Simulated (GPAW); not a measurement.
# Core-hole calculation of the B K edge in BN (Qingsongite, F-43m), part 2 of 3

Aim: the dependence of the B K near-edge features of BN (Qingsongite, F-43m) on volume.

GPAW 26.7.0; X-ray absorption from dipole matrix elements to empty bands, plane-wave PAW LDA.

So far. Step 2 (The field without a hole): The mesh shows a gap of 4.29 eV, so the hole is first treated in a charged cell, without the excited electron.

### Step 4. Spectrum with FCH, B atom 2

The holes are 5.1 Å apart. In GPAW the data set carries the hole's charge, so charge=0 means a charged cell and charge=-1 a neutral one. The excited electron is left out and a uniform background balances the charge. After the field has converged, empty bands are computed with the density fixed and the dipole matrix elements are summed.

The absorber has 4 N at 1.57 Å (tetrahedral, site symmetry -43m).

xas.py

```python
import numpy as np
from ase import Atoms
from ase.parallel import parprint, paropen
from gpaw import GPAW, PW, FermiDirac, Mixer, MixerDif, setup_paths
from gpaw.test import gen
setup_paths.insert(0, '.')
gen('B', name='fch1s', xcname='LDA', corehole=(1, 0, 1), write_xml=True)
from gpaw.mpi import world
world.barrier()

atoms = Atoms('N8B8',
    cell=[[0, 3.615, 3.615],
     [3.615, 0, 3.615],
     [3.615, 3.615, 0]],
    scaled_positions=[[0.375, 0.375, 0.375],
     [0.375, 0.375, 0.875],
     [0.375, 0.875, 0.375],
     [0.875, 0.375, 0.375],
     [0.375, 0.875, 0.875],
     [0.875, 0.375, 0.875],
     [0.875, 0.875, 0.375],
     [0.875, 0.875, 0.875],
     [0, 0, 0],
     [0, 0, 0.5],
     [0, 0.5, 0],
     [0.5, 0, 0],
     [0, 0.5, 0.5],
     [0.5, 0, 0.5],
     [0.5, 0.5, 0],
     [0.5, 0.5, 0.5]],
    pbc=True)
atoms.calc = calc = GPAW(legacy_gpaw=True, mode=PW(500, force_complex_dtype=True), xc='LDA', setups={8: 'fch1s'},
    kpts={'size': (4, 4, 4), 'gamma': True}, occupations=FermiDirac(0.02),
    charge=0, mixer=Mixer(0.1, 5, 50), maxiter=150,
    convergence={'density': 0.0001, 'eigenstates': 1e-6}, txt='scf.txt')
energy = atoms.get_potential_energy() + calc.get_reference_energy()
ef = calc.get_fermi_level()
out = dict(energy=energy, fermi=ef, forces=atoms.get_forces().tolist())
parprint(f'all-electron energy {energy:.4f} eV, Fermi level {ef:.4f} eV')
ev = np.array([[calc.get_eigenvalues(k, s) for k in range(len(calc.get_ibz_k_points()))] for s in range(calc.get_number_of_spins())])
out['homo'], out['lumo'], out['counts'] = ev[ev < ef].max(), ev[ev > ef].min(), sorted(set((ev < ef).sum((0, 2)).tolist()))
out['filled'] = (ev[:, 0] < ef).sum(1).tolist()

from ase.units import Ha
from gpaw.xas import dipole_matrix_elements
nb = int(calc.get_number_of_electrons() / 2) + 59
top, nb = nb, nb + 8 + nb // 12
nscf = calc.fixed_density(kpts={'size': (6, 6, 6), 'gamma': True}, nbands=nb,
    convergence={'bands': top, 'eigenstates': 5e-3}, maxiter=60, txt='nscf.txt')
cell = atoms.cell.array
ops = [cell.T @ U.T @ np.linalg.inv(cell.T) for U in nscf.wfs.kd.symmetry.op_scc]
filled = [32]  # bands filled in the ground state, by spin
E = np.arange(-6, 34, 0.1)
fwhm = np.interp(E, [4, 25], [0.9, 3.5])
Y, X, zero, highest = 0, 0, 1e9, 1e9
for spin in range(nscf.get_number_of_spins()):
    wfs = nscf.wfs
    mine = wfs.bd.get_slice()  # this rank's bands
    A = dipole_matrix_elements(wfs.setups[8])
    eps = np.zeros((wfs.kd.nibzkpts, nb))
    d = np.zeros((3, A.shape[1], wfs.kd.nibzkpts, nb), complex)
    for kpt in wfs.kpt_u:
        if kpt.s == spin and 8 in kpt.P_ani:
            eps[kpt.k, mine] = kpt.eps_n * Ha
            d[:, :, kpt.k, mine] = (kpt.weight * wfs.nspins / 2) ** 0.5 * np.inner(A, kpt.P_ani[8])
    world.sum(eps)
    world.sum(d)
    T = np.einsum('amkn,bmkn->abkn', d, d.conj()).real
    T = sum(np.einsum('ai,ijkn,bj->abkn', R, T, R) for R in ops) / len(ops)
    empty = np.ones_like(eps, bool) & (np.arange(nb) >= filled[spin])
    zero, highest = min(zero, eps[empty].min()), min(highest, eps[:, top - 1].min())
    lines = [(eps, T, empty)] if spin == 0 else lines + [(eps, T, empty)]
for eps, T, empty in lines:
    f = np.einsum('aakn->akn', T).reshape(3, -1)
    x = eps.ravel() - zero
    w = np.interp(x, E, fwhm) / 2.35482
    g = np.exp(-0.5 * ((E[:, None] - x) / w) ** 2) / (w * (2 * np.pi) ** 0.5)
    Y = Y + (f * empty.ravel()) @ g.T
    X = X + (f * ~empty.ravel()) @ g.T
out.update(E=E.round(2).tolist(), xas=Y.tolist(), xes=X.tolist(), zero=zero, valid=highest - zero, nk=len(eps), nb=nb)
for i in range(0, len(E), 10):
    parprint(f'{E[i]:7.2f}', *(f'{v:10.3e}' for v in Y[:, i]))
import json
with paropen('out.json', 'w') as f:
    json.dump(out, f)
```

On the command line:

```bash
OMP_NUM_THREADS=1 mpirun -n 4 gpaw python xas.py
```

Numbers of over 12 decimals in the logs are rounded to 6 here.

What it wrote:

```text
Input parameters:
  convergence: {density: 0.0001,
                eigenstates: 1e-06}
  kpts: {gamma: True,
         size: (4, 4, 4)}
  maxiter: 150
  mixer: {backend: pulay,
          beta: 0.1,
          method: separate,
          nmaxold: 5,
          weight: 50}
  mode: {ecut: 500.0,
         force_complex_dtype: True,
         name: pw}
  occupations: {fixmagmom: False,
                name: fermi-dirac,
                width: 0.02}
  setups: {8: fch1s}

Initialize ...

[... PAW data sets ...]

Reference energy: -16863.055914  # eV

Spin-paired calculation

[... convergence settings ...]
Symmetries present (total): 24
  [... symmetry matrices ...]

64 k-points: 4 x 4 x 4 Monkhorst-Pack grid + [1/8,1/8,1/8]
8 k-points in the irreducible part of the Brillouin zone
       k-points in crystal coordinates                weights
   0:     0.00000000    0.00000000    0.00000000          1/64
   1:     0.25000000    0.25000000    0.00000000          6/64
   2:     0.25000000    0.25000000    0.25000000          8/64
   3:     0.50000000    0.25000000   -0.25000000          6/64
   4:     0.50000000    0.25000000    0.25000000         12/64
   5:     0.50000000    0.50000000    0.00000000          3/64
   6:     0.50000000    0.50000000    0.25000000         24/64
   7:     0.50000000    0.50000000    0.50000000          4/64

Wave functions: Plane wave expansion
  Cutoff energy: 500.000 eV
  Number of coefficients (min, max): 2392, 2421
  Pulay-stress correction: 0.000000 eV/Ang^3 (de/decut=0.000000)
  Using FFTW library
  Wavefunction extrapolation:
    Improved wavefunction reuse through dual PAW basis

Occupation numbers: Fermi-Dirac:
  width: 0.0200  # eV

Eigensolver
   Davidson(niter=2)

Densities:
  Coarse grid: 27*27*27 grid
  Fine grid: 54*54*54 grid
  Total Charge: 1.000000

Density mixing:
  Method: separate
  Backend: pulay
  Linear mixing parameter: 0.1
  old densities: 5
  Width of damping distribution: 1.1
  Damping of long wavelength oscillations: 50

[... Hamiltonian set-up ...]
Number of atoms: 16
Number of atomic orbitals: 64
Number of bands in calculation: 43
Number of valence electrons: 64
Bands to converge: occupied

... initialized

Initializing position-dependent things.

Density initialized from atomic densities
Creating initial wave functions:
  43 bands from LCAO basis set

                          N
                     N
                      N
                N        N
                    N
                  B  N
            B  N
             B
        B        B
           B
            B
       B

Atomic positions and initial magnetic moments

Positions:
   0 N      2.711250    2.711250    2.711250    ( 0.0000,  0.0000,  0.0000)
   1 N      4.518750    4.518750    2.711250    ( 0.0000,  0.0000,  0.0000)
   2 N      4.518750    2.711250    4.518750    ( 0.0000,  0.0000,  0.0000)
   3 N      2.711250    4.518750    4.518750    ( 0.0000,  0.0000,  0.0000)
   4 N      6.326250    4.518750    4.518750    ( 0.0000,  0.0000,  0.0000)
   5 N      4.518750    6.326250    4.518750    ( 0.0000,  0.0000,  0.0000)
   6 N      4.518750    4.518750    6.326250    ( 0.0000,  0.0000,  0.0000)
[...]
13 B      1.807500    3.615000    1.807500    ( 0.0000,  0.0000,  0.0000)
  14 B      1.807500    1.807500    3.615000    ( 0.0000,  0.0000,  0.0000)
  15 B      3.615000    3.615000    3.615000    ( 0.0000,  0.0000,  0.0000)

Unit cell:
           periodic     x           y           z      points  spacing
  1. axis:    yes    0.000000    3.615000    3.615000    27     0.1546
  2. axis:    yes    3.615000    0.000000    3.615000    27     0.1546
  3. axis:    yes    3.615000    3.615000    0.000000    27     0.1546

  Lengths:   5.112382   5.112382   5.112382
  Angles:   60.000000  60.000000  60.000000

Effective grid spacing dv^(1/3) = 0.1687

iter:   1  -180.692884
iter:   2  -178.413989   -1.28  -0.79
iter:   3  -174.702740   -0.56  -0.86
iter:   4  -174.391023   -2.04  -1.24
iter:   5  -174.326990   -2.17  -1.49
iter:   6  -174.317292   -2.61  -1.93
iter:   7  -174.314197c  -2.34  -2.08
iter:   8  -174.302630c  -4.17  -2.17
iter:   9  -174.294218c  -2.86  -2.30
iter:  10  -174.292904c  -4.38  -2.76
iter:  11  -174.292898c  -5.06  -3.37
iter:  12  -174.292855c  -5.69  -3.40
iter:  13  -174.292837c  -5.87  -3.55
iter:  14  -174.292832c  -6.32c -3.90
iter:  15  -174.292831c  -7.48c -4.25c

Converged after 15 iterations.

Dipole moment: (14.356422, 14.356422, 14.356422) |e|*Ang

Energy contributions relative to reference atoms: (reference = -16863.055914)

Kinetic:        +70.926635
Potential:      -90.933660
External:        +0.000000
XC:            -153.809369
Entropy (-ST):   -0.000000
Local:           -0.476437
SIC:             +0.000000
--------------------------
Free energy:   -174.292831
Extrapolated:  -174.292831

Showing only first 2 kpts
 Kpt  Band  Eigenvalues  Occupancy
  0    30      9.96348    2.00000
  0    31      9.96357    2.00000
  0    32     13.92672    0.00000
  0    33     13.92672    0.00000

  1    30      8.91560    2.00000
  1    31      8.91565    2.00000
  1    32     14.38494    0.00000
[...]
Fermi level: 10.72481

Gap: 3.963 eV
Transition (v -> c):
  (s=0, k=0, n=31, [0.00, 0.00, 0.00]) -> (s=0, k=0, n=32, [0.00, 0.00, 0.00])
No difference between direct/indirect transitions

Forces in eV/Ang:
  0 N     0.03651    0.03651    0.03651
  1 N    -0.03651   -0.03651    0.03651
  2 N    -0.03651    0.03651   -0.03651
  3 N     0.03651   -0.03651   -0.03651
  4 N     0.81548   -0.81548   -0.81548
  5 N    -0.81548    0.81548   -0.81548
  6 N    -0.81548   -0.81548    0.81548
[...]
13 B     0.00000   -1.41749    0.00000
 14 B    -0.00000    0.00000   -1.41749
 15 B    -0.00000   -0.00000    0.00000
Scalar-relativistic atomic LDA calculation for B (Boron, Z=5)
Core hole in 1s state (1s occupation: 1.0)
300 radial gridpoints.
|------------------------------------------------|
|------------------------------------------------|
[... the atom generator's iteration count ...]

Energy contributions:
-------------------------
Kinetic:      +16.693400
XC:            -2.260601
Potential:    -31.255183
-------------------------
Total:        -16.822384

state      eigenvalue         ekin         rmax
-----------------------------------------------
1s^1.0 :    -8.526766    11.791826        0.204
2s^2.0 :    -0.864526     1.675176        1.279
2p^1.0 :    -0.653666     1.551222        1.105
-----------------------------------------------
(units: Bohr and Hartree)

Generating PAW setup
Kinetic energy of the core from tauc = 11.795725
Cutoffs:
rc(s)=1.200
rc(p)=1.200
rc(d)=1.200
rc(vbar)=1.080
rc(comp)=1.200
rc(nct)=1.200

Kinetic energy of the core states: 11.791826
Charge: 1.0
Core electrons: 1.0
Valence electrons: 3.0
Pseudo-core charge: 0.037612
Shape function alpha=6.944
Pseudo-electron charge 3.041132
state    eigenvalue         norm
--------------------------------
2s(2) :    -0.864526     1.030522
*s    :     0.135474
2p(1) :    -0.653666     0.942475
*p    :     0.346334
*d    :     0.000000
--------------------------------

Diagonalizing with gridspacing h=0.050

state   all-electron     PAW
-------------------------------
2s:      -0.864526    -0.865247
2p:      -0.653666    -0.654690
*d:                   -0.075592
*f:                   -0.015154
-------------------------------
all-electron energy -17037.3487 eV, Fermi level 10.7248 eV
[...]
31.00  8.281e-05  8.281e-05  8.281e-05
  32.00  6.253e-05  6.253e-05  6.253e-05
  33.00  6.015e-05  6.015e-05  6.015e-05
```

The job ended after 32 s (4 MPI ranks of Arm Neoverse V1, shared host; peak memory 0.28 GiB).

The B K spectrum, B atom 2, full core hole (charged cell) (energy from the lowest empty level; intensity scaled to a mean of 1 over the first 20 eV):

| E (eV) | intensity |
| --- | --- |
| -2.0 | 0.00 |
| -1.5 | 0.00 |
| -1.0 | 0.00 |
| -0.5 | 0.02 |
| 0.0 | 0.15 |
| 0.5 | 0.63 |
| 1.0 | 1.67 |
| 1.5 | 2.79 |
| 2.0 | 2.35 |
| 2.5 | 1.95 |
| 3.0 | 2.60 |
| 3.5 | 3.58 |
| 4.0 | 3.47 |
| 4.5 | 2.23 |
| 5.0 | 1.49 |
| 5.5 | 1.31 |
| 6.0 | 1.18 |
| 6.5 | 1.00 |
| 7.0 | 0.76 |
| 7.5 | 0.64 |
| 8.0 | 0.61 |
| 8.5 | 0.60 |
| 9.0 | 0.65 |
| 9.5 | 0.74 |
| 10.0 | 0.76 |
| 10.5 | 0.68 |
| 11.0 | 0.55 |
| 11.5 | 0.43 |
| 12.0 | 0.35 |
| 12.5 | 0.30 |
| 13.0 | 0.25 |
| 13.5 | 0.23 |
| 14.0 | 0.24 |
| 14.5 | 0.28 |
| 15.0 | 0.32 |
| 15.5 | 0.34 |
| 16.0 | 0.33 |
| 16.5 | 0.31 |
| 17.0 | 0.32 |
| 17.5 | 0.36 |
| 18.0 | 0.45 |
| 18.5 | 0.61 |
| 19.0 | 0.81 |
| 19.5 | 1.03 |
| 20.0 | 1.20 |
| 20.5 | 1.26 |
| 21.0 | 1.20 |
| 21.5 | 1.03 |

Main maxima below 21 eV (height): 1.6 eV (2.85), 3.7 eV (3.76), 9.9 eV (0.77) and 20.5 eV (1.26). A K edge sees empty p states; a tetrahedral site has σ* states alone, so there is no π* peak.

The hole costs E(hole) − E(ground) = 181.21 eV, and the lowest empty level of the hole cell on the spectrum's mesh lies at 13.93 eV, which puts the zero at 195.14 eV. One term is added: -5.56 eV, since the hole is spin-paired here and a spin-polarised one costs that much less in the free atom (computed apart). The photon energy is then 189.58 eV. The functional and the charged cell's background leave an error in such absolute values: in the free atom LDA prices this hole 2.2 eV below PBE (computed apart), and PBE is itself good to a few eV.

### Step 5. Reference energy of the supercell

The cell changes for the next run, so it gets a reference energy of its own.

The cell differs from the one that the last finished run ended in (a 5.112 → 5.008 Å, b 5.112 → 5.008 Å, c 5.112 → 5.008 Å).

scf.py

```python
import numpy as np
from ase import Atoms
from ase.parallel import parprint, paropen
from gpaw import GPAW, PW, FermiDirac, Mixer, MixerDif, setup_paths
from gpaw.test import gen
setup_paths.insert(0, '.')
gen('B', name='nch1s', xcname='LDA', corehole=(1, 0, 0), write_xml=True)
from gpaw.mpi import world
world.barrier()

atoms = Atoms('N8B8',
    cell=[[0, 3.54120378, 3.54120378],
     [3.54120378, 0, 3.54120378],
     [3.54120378, 3.54120378, 0]],
    scaled_positions=[[0.375, 0.375, 0.375],
     [0.375, 0.375, 0.875],
     [0.375, 0.875, 0.375],
     [0.875, 0.375, 0.375],
     [0.375, 0.875, 0.875],
     [0.875, 0.375, 0.875],
     [0.875, 0.875, 0.375],
     [0.875, 0.875, 0.875],
     [0, 0, 0],
     [0, 0, 0.5],
     [0, 0.5, 0],
     [0.5, 0, 0],
     [0, 0.5, 0.5],
     [0.5, 0, 0.5],
     [0.5, 0.5, 0],
     [0.5, 0.5, 0.5]],
    pbc=True)
atoms.calc = calc = GPAW(legacy_gpaw=True, mode=PW(500, force_complex_dtype=True), xc='LDA', setups={8: 'nch1s'},
    kpts={'size': (4, 4, 4), 'gamma': True}, occupations=FermiDirac(0.02),
    charge=0, mixer=Mixer(0.1, 5, 50), maxiter=150,
    convergence={'density': 0.0001, 'eigenstates': 1e-6}, txt='scf.txt')
energy = atoms.get_potential_energy() + calc.get_reference_energy()
ef = calc.get_fermi_level()
out = dict(energy=energy, fermi=ef, forces=atoms.get_forces().tolist())
parprint(f'all-electron energy {energy:.4f} eV, Fermi level {ef:.4f} eV')
ev = np.array([[calc.get_eigenvalues(k, s) for k in range(len(calc.get_ibz_k_points()))] for s in range(calc.get_number_of_spins())])
out['homo'], out['lumo'], out['counts'] = ev[ev < ef].max(), ev[ev > ef].min(), sorted(set((ev < ef).sum((0, 2)).tolist()))
out['filled'] = (ev[:, 0] < ef).sum(1).tolist()
import json
with paropen('out.json', 'w') as f:
    json.dump(out, f)
```

On the command line:

```bash
OMP_NUM_THREADS=1 mpirun -n 4 gpaw python scf.py
```

What it wrote:

```text
Input parameters:
  convergence: {density: 0.0001,
                eigenstates: 1e-06}
  kpts: {gamma: True,
         size: (4, 4, 4)}
  maxiter: 150
  mixer: {backend: pulay,
          beta: 0.1,
          method: separate,
          nmaxold: 5,
          weight: 50}
  mode: {ecut: 500.0,
         force_complex_dtype: True,
         name: pw}
  occupations: {fixmagmom: False,
                name: fermi-dirac,
[...]
2s(2) :    -0.344821     1.005361
*s    :     0.655179
2p(1) :    -0.136481     0.982498
*p    :     0.863519
*d    :     0.000000
--------------------------------

Diagonalizing with gridspacing h=0.050

state   all-electron     PAW
-------------------------------
2s:      -0.344821    -0.345234
2p:      -0.136481    -0.136840
*d:                    0.041809
*f:                    0.072211
-------------------------------
all-electron energy -17218.4485 eV, Fermi level 11.8992 eV
[key lines of the parts left out:]
Converged after 12 iterations.
Dipole moment: (13.996175, 13.996175, 13.996175) |e|*Ang
Free energy:   -150.538725
Fermi level: 11.89916
```

Wall time 11 s (4 MPI ranks); peak memory 0.25 GiB.

Reference energy: -17218.448 eV with the cores included.

### Step 6. Spectrum with FCH, B atom 2

Shorter bonds are expected to push antibonding states and scattering resonances up, and longer ones down; the cell is scaled to test that.

Changed against the first core-hole run: volume scale from 1 to 0.94.

Changes to xas.py since step 4:

```diff
@@ -11,5 +11,5 @@
 atoms = Atoms('N8B8',
-    cell=[[0, 3.615, 3.615],
-     [3.615, 0, 3.615],
-     [3.615, 3.615, 0]],
+    cell=[[0, 3.54120378, 3.54120378],
+     [3.54120378, 0, 3.54120378],
+     [3.54120378, 3.54120378, 0]],
     scaled_positions=[[0.375, 0.375, 0.375],
@@ -45,3 +45,3 @@
 from gpaw.xas import dipole_matrix_elements
-nb = int(calc.get_number_of_electrons() / 2) + 59
+nb = int(calc.get_number_of_electrons() / 2) + 56
 top, nb = nb, nb + 8 + nb // 12
```

On the command line:

```bash
OMP_NUM_THREADS=1 mpirun -n 4 gpaw python xas.py
```

What it wrote:

```text
Input parameters:
  convergence: {density: 0.0001,
                eigenstates: 1e-06}
  kpts: {gamma: True,
         size: (4, 4, 4)}
  maxiter: 150
  mixer: {backend: pulay,
          beta: 0.1,
          method: separate,
          nmaxold: 5,
          weight: 50}
  mode: {ecut: 500.0,
         force_complex_dtype: True,
         name: pw}
  occupations: {fixmagmom: False,
                name: fermi-dirac,
[...]
*p    :     0.346334
*d    :     0.000000
--------------------------------

Diagonalizing with gridspacing h=0.050

state   all-electron     PAW
-------------------------------
2s:      -0.864526    -0.865247
2p:      -0.653666    -0.654690
*d:                   -0.075592
*f:                   -0.015154
-------------------------------
all-electron energy -17038.3828 eV, Fermi level 11.7208 eV
[...]
32.00  8.155e-05  8.155e-05  8.155e-05
  33.00  5.741e-05  5.741e-05  5.741e-05
[key lines of the parts left out:]
Converged after 15 iterations.
Dipole moment: (14.520486, 14.520486, 14.520486) |e|*Ang
Free energy:   -175.326848
Fermi level: 11.72080
```

Run time: 30 s. Hardware: 4 MPI ranks; peak memory 0.28 GiB; 2 min of CPU time.

| E (eV) | first run | this run |
| --- | --- | --- |
| -2.0 | 0.00 | 0.00 |
| -1.0 | 0.00 | 0.00 |
| 0.0 | 0.15 | 0.11 |
| 1.0 | 1.67 | 1.13 |
| 2.0 | 2.35 | 2.62 |
| 3.0 | 2.60 | 2.11 |
| 4.0 | 3.47 | 3.83 |
| 5.0 | 1.49 | 1.83 |
| 6.0 | 1.18 | 1.34 |
| 7.0 | 0.76 | 0.99 |
| 8.0 | 0.61 | 0.69 |
| 9.0 | 0.65 | 0.63 |
| 10.0 | 0.76 | 0.74 |
| 11.0 | 0.55 | 0.74 |
| 12.0 | 0.35 | 0.51 |
| 13.0 | 0.25 | 0.36 |
| 14.0 | 0.24 | 0.29 |
| 15.0 | 0.32 | 0.30 |
| 16.0 | 0.33 | 0.35 |
| 17.0 | 0.32 | 0.32 |
| 18.0 | 0.45 | 0.33 |
| 19.0 | 0.81 | 0.49 |
| 20.0 | 1.20 | 0.85 |
| 21.0 | 1.20 | 1.21 |

The scaled spectrum changes by 19 % r.m.s. A shift of +0.2 eV leaves 9 %. The highest intensity below 16 eV goes from 3.7 eV (3.76) to 4.0 eV (3.83).

The photon energy of the zero moves by -0.09 eV.

### Step 7. Reference energy of the supercell

The cell changes for the next run, so it gets a reference energy of its own.

The cell differs from the one that the last finished run ended in (a 5.008 → 5.061 Å, b 5.008 → 5.061 Å, c 5.008 → 5.061 Å).

Changes to scf.py since step 5:

```diff
@@ -11,5 +11,5 @@
 atoms = Atoms('N8B8',
-    cell=[[0, 3.54120378, 3.54120378],
-     [3.54120378, 0, 3.54120378],
-     [3.54120378, 3.54120378, 0]],
+    cell=[[0, 3.57848235, 3.57848235],
+     [3.57848235, 0, 3.57848235],
+     [3.57848235, 3.57848235, 0]],
     scaled_positions=[[0.375, 0.375, 0.375],
```

On the command line:

```bash
OMP_NUM_THREADS=1 mpirun -n 4 gpaw python scf.py
```

What it wrote:

```text
Input parameters:
  convergence: {density: 0.0001,
                eigenstates: 1e-06}
  kpts: {gamma: True,
         size: (4, 4, 4)}
  maxiter: 150
  mixer: {backend: pulay,
          beta: 0.1,
          method: separate,
          nmaxold: 5,
          weight: 50}
  mode: {ecut: 500.0,
         force_complex_dtype: True,
         name: pw}
  occupations: {fixmagmom: False,
                name: fermi-dirac,
[...]
2s(2) :    -0.344821     1.005361
*s    :     0.655179
2p(1) :    -0.136481     0.982498
*p    :     0.863519
*d    :     0.000000
--------------------------------

Diagonalizing with gridspacing h=0.050

state   all-electron     PAW
-------------------------------
2s:      -0.344821    -0.345234
2p:      -0.136481    -0.136840
*d:                    0.041809
*f:                    0.072211
-------------------------------
all-electron energy -17218.5934 eV, Fermi level 11.4345 eV
[key lines of the parts left out:]
Converged after 12 iterations.
Dipole moment: (13.898618, 13.898618, 13.898618) |e|*Ang
Free energy:   -150.683527
Fermi level: 11.43454
```

Elapsed: 11 s, on 4 MPI ranks; peak memory 0.25 GiB.

Reference energy: -17218.593 eV with the cores included.

[end of part 2 of 3]

[Banner, clock and machine lines of the logs are left out without a mark of their own.]

[Logs are printed without paths, hosts, clocks, repeated set-up lines and the standing remarks that a program may print on its own settings, such as how far it seeks lower states.]

[Hosts, paths, dates, database ids (printed as entryN), source tags and the programs' standing remarks are cut or masked in the printed files.]

[Lists of maxima count a maximum above −3 eV only where it reaches 4 % of the highest in the window and stands out from its surroundings by 2 % of it (1.5 % where it reaches 55 %); shoulders and weaker maxima are passed over, and of the rest the first, up to two pre-edge ones and the few strongest are named.]
